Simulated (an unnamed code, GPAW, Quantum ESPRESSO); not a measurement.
# The valence band of MgTe as photoemission sees it, part 3 of 3

Aim: the valence spectrum of MgTe from He I to hard X-rays, and which orbitals make each feature.

unnamed code, Quantum ESPRESSO 7.5 and GPAW 26.7.0; DFT, PBE, plane-wave PAW, default files, scalar-relativistic (the session's first sound run).

So far. Step 6 (The same cell in Quantum ESPRESSO): At this level the gap is 2.56 eV on the k-mesh of the self-consistent run, which can miss the band edges. Step 9 (Quantum ESPRESSO: bands): On this path the gap is direct, 2.56 eV, with the valence top at Γ and the conduction bottom at Γ.

**10. GPAW, plane waves (continued)**

Electronic bands along the path, in eV, zero at the valence-band maximum; v1 is the highest filled band, c1 the lowest empty one:

```tsv
point	v4	v3	v2	v1	c1	c2	c3	c4
Γ	-0.65	-0.15	-0.15	0.00	2.57	2.92	5.22	5.22
halfway	-1.75	-1.09	-0.38	-0.33	3.56	3.88	4.99	5.58
M	-2.09	-1.42	-1.08	-0.61	3.03	3.84	4.29	5.51
halfway	-2.08	-1.81	-1.18	-1.11	3.79	4.08	4.86	5.70
K	-2.60	-1.58	-1.51	-1.51	3.47	5.83	5.83	6.08
halfway	-2.12	-1.29	-0.68	-0.44	4.36	4.40	4.69	4.87
Γ	-0.65	-0.15	-0.15	0.00	2.57	2.92	5.22	5.22
halfway	-0.59	-0.59	-0.23	-0.23	3.08	3.27	5.25	5.25
A	-0.42	-0.42	-0.42	-0.42	3.46	3.46	5.46	5.46
halfway	-1.11	-1.11	-0.77	-0.77	3.80	3.80	4.99	4.99
L	-1.06	-1.06	-0.97	-0.97	3.19	3.19	4.16	4.16
halfway	-1.70	-1.70	-0.77	-0.77	3.64	3.64	4.74	4.74
H	-2.17	-2.16	-0.69	-0.69	3.87	3.87	5.13	5.13
halfway	-1.20	-1.20	-0.93	-0.93	4.18	4.18	5.04	5.04
A	-0.42	-0.42	-0.42	-0.42	3.46	3.46	5.46	5.46
jump to L	-1.06	-1.06	-0.97	-0.97	3.19	3.19	4.16	4.16
halfway	-1.67	-1.32	-0.84	-0.76	3.11	3.19	4.72	5.00
M	-2.09	-1.42	-1.08	-0.61	3.03	3.84	4.29	5.51
jump to H	-2.17	-2.16	-0.69	-0.69	3.87	3.87	5.13	5.13
halfway	-2.48	-1.77	-1.09	-1.09	3.96	4.61	4.61	6.00
K	-2.60	-1.58	-1.51	-1.51	3.47	5.83	5.83	6.08
```

The DOS has structure finer than the step of the table below, so its rows give means over 0.5 eV, whole bins alone (the curve runs from -11.6 to 7.19 eV). Peaks (eV: height): -9.71: 8.78, -3.11: 5.36, -0.71: 6.82, 3.79: 4.64, 4.79: 4.32, 5.49: 5.04, 6.99: 4.41.

DOS against E, zero at the valence-band maximum; means over each step:

```tsv
E (eV)	DOS (states/eV/cell)
-11.0	0
-10.5	0.346
-10.0	3.67
-9.5	3.98
-9.0	1.6e-4
-8.5	0
-8.0	0
-7.5	0
-7.0	0
-6.5	0
-6.0	0
-5.5	0
-5.0	0
-4.5	0
-4.0	0
-3.5	1.07
-3.0	4.46
-2.5	1.76
-2.0	2.71
-1.5	3.92
-1.0	5.56
-0.5	4.12
0.0	0.400
0.5	4.0e-5
1.0	0
1.5	0
2.0	0
2.5	0.00690
3.0	0.607
3.5	2.94
4.0	3.43
4.5	3.11
5.0	3.40
5.5	4.02
6.0	3.73
6.5	2.91
```

**11. The programs side by side**

Each program ran the same cell and functional with its own potentials and basis. Levels are from each run's zero of energy.

```tsv
quantity	unnamed code	QE	GPAW
gap on the path (eV)	2.56	2.56	2.57
```

**12. Other settings**

This step: DFT, PBE, plane-wave PAW, default files, with spin-orbit coupling; changed: scf.lower_state_search = "full", hamiltonian.pseudopotentials = {"kind": "paw_fr"}, magnetization = {"noncollinear": true, "spin_orbit": true}, kpoints.mp_grid.grid = [3, 3, 2] (unnamed code).

Other settings are tried.

input.yaml

```yaml
crystal:
  lattice:
    - [4.52, 0.0, 0.0]
    - [-2.26, 3.9144348251, 0.0]
    - [0.0, 0.0, 7.33]
  atoms:
    - { symbol: Te, position: [0.6666666667, 0.3333333333, 0.885] }
    - { symbol: Te, position: [0.3333333333, 0.6666666667, 0.385] }
    - { symbol: Mg, position: [0.6666666667, 0.3333333333, 0.5] }
    - { symbol: Mg, position: [0.3333333333, 0.6666666667, 0.0] }
kpoints:
  mp_grid: { grid: [3, 3, 2] }
scf:
  occupations: { method: fermi_dirac, width: 0.02 }
  n_extra_bands: 12
  lower_state_search: full
hamiltonian:
  xc: pbe
  pseudopotentials: { kind: paw_fr }
output:
  forces: true
  stress: true
  dos:
    projected: true
    de: 0.05
    e_range: [-28, 12]
    nscf_kmesh: { grid: [12, 12, 6] }
magnetization:
  noncollinear: true
  spin_orbit: true
```

On the command line:

```sh
$ dft run input.yaml --threads 2 --pin off --max-ram 6144MiB --backend cpu --events-out ev --progress --plain --runs-dir out
```

Wall time 2.7 min (2 threads of Arm Neoverse V2, shared host); peak memory 0.9 GiB; 5.4 min of CPU time.

The run finished with changed settings (scf.lower_state_search = "full", hamiltonian.pseudopotentials = {"kind": "paw_fr"}, magnetization and kpoints.mp_grid.grid = [3, 3, 2]); it serves as a test.

Side by side:

```tsv
quantity	this run	sound run	difference
Fermi energy (eV)	6.2410	6.0994	0.142
pressure (GPa)	2.7076	2.4109	0.297
gap on the k-mesh (eV)	2.3308	2.5615	-0.231
share of occupied states in no projected shell (of the occupied states in the window)	0.0179	0.0177	2.0e-4
```

The two runs differ clearly in the pressure: 2.71 GPa against 2.41 GPa.

**13. Outcome**

```
least gap on the mesh and the path                           : 2.56 eV
strongest listed peak within 13 eV of the zero, at 1486.7 eV : 0.8 eV binding, mostly Te 5p
strongest listed peak within 13 eV of the zero, at 21.2 eV   : 0.8 eV binding, mostly Te 5p
PBE (31 s on 2 threads)                                      : gap 2.56 eV, highest Al Kα peak within 13 eV at 0.8 eV (Te 5p)
spin–orbit (3.5 min on 2 threads)                            : gap 2.34 eV, highest Al Kα peak within 13 eV at 1.0 eV (Te 5p)
LDA (30 s on 2 threads)                                      : gap 2.32 eV, highest Al Kα peak within 13 eV at 0.7 eV (Te 5p)
coarse-dos (7.2 s on 2 threads)                              : gap 2.56 eV on a coarse mesh, an upper bound, highest Al Kα peak within 13 eV at 0.8 eV (Te 5p)
qe                                                           : gap 2.56 eV, highest Al Kα peak within 13 eV at 0.8 eV (Te 5p)
```

In words: MgTe is an insulator or semiconductor at the base level (gap 2.56 eV), and its valence spectrum changes with photon energy as the shells' cross sections do. At 21.2 eV the valence spectrum has its highest listed peaks within 10.8 eV at 0.8 eV (Te 5p) and 3.0 eV (Te 5p). At 1486.7 eV the valence spectrum has its highest listed peaks within 11.6 eV at 0.8 eV (Te 5p), 3.0 eV (Te 5p) and 9.8 eV (Te 5s). The shell named is the one with most of the intensity, cross sections included, not always the one with most states there. In the main run, from 1486.7 eV towards hard X-rays the Te 5s share grows by 19 points, as its cross section falls more slowly with photon energy than those of the shells it gains on. With spin-orbit coupling on, the gap on the path moves from 2.56 to 2.34 eV. With LDA, the gap on the path moves from 2.56 to 2.32 eV. With coarser mesh for the DOS, the gap stays within 0.02 eV. The plane-wave programs agree on the gap on the path to 0.02 eV. At 21.2 eV the area is led by Te 5p (98 %), at 9251.7 eV by Te 5s (52 %), since cross sections fall faster with photon energy for shells of higher angular momentum. These are Kohn–Sham levels; self-energy shifts and satellites are missing. Each run has its own recipe for the spectra (widths, photon energies, in some runs the light), so peak heights and places can differ between runs for that reason too. Semilocal Kohn–Sham gaps are too small as a rule.

[Logs are printed without paths, hosts, clocks, repeated set-up lines and the standing remarks that a program may print on its own settings, such as how far it seeks lower states.]

[Hosts, paths, dates, database ids (printed as entryN), source tags and the programs' standing remarks are cut or masked in the printed files.]

[Maps of the electrostatic potential energy from the unnamed code leave out the sawtooth potential of an applied field or a dipole correction, so their vacuum need not be flat; work functions include it.]

[Peak lists hold at most the 14 tallest peaks of each spectrum; further lines can be left out.]
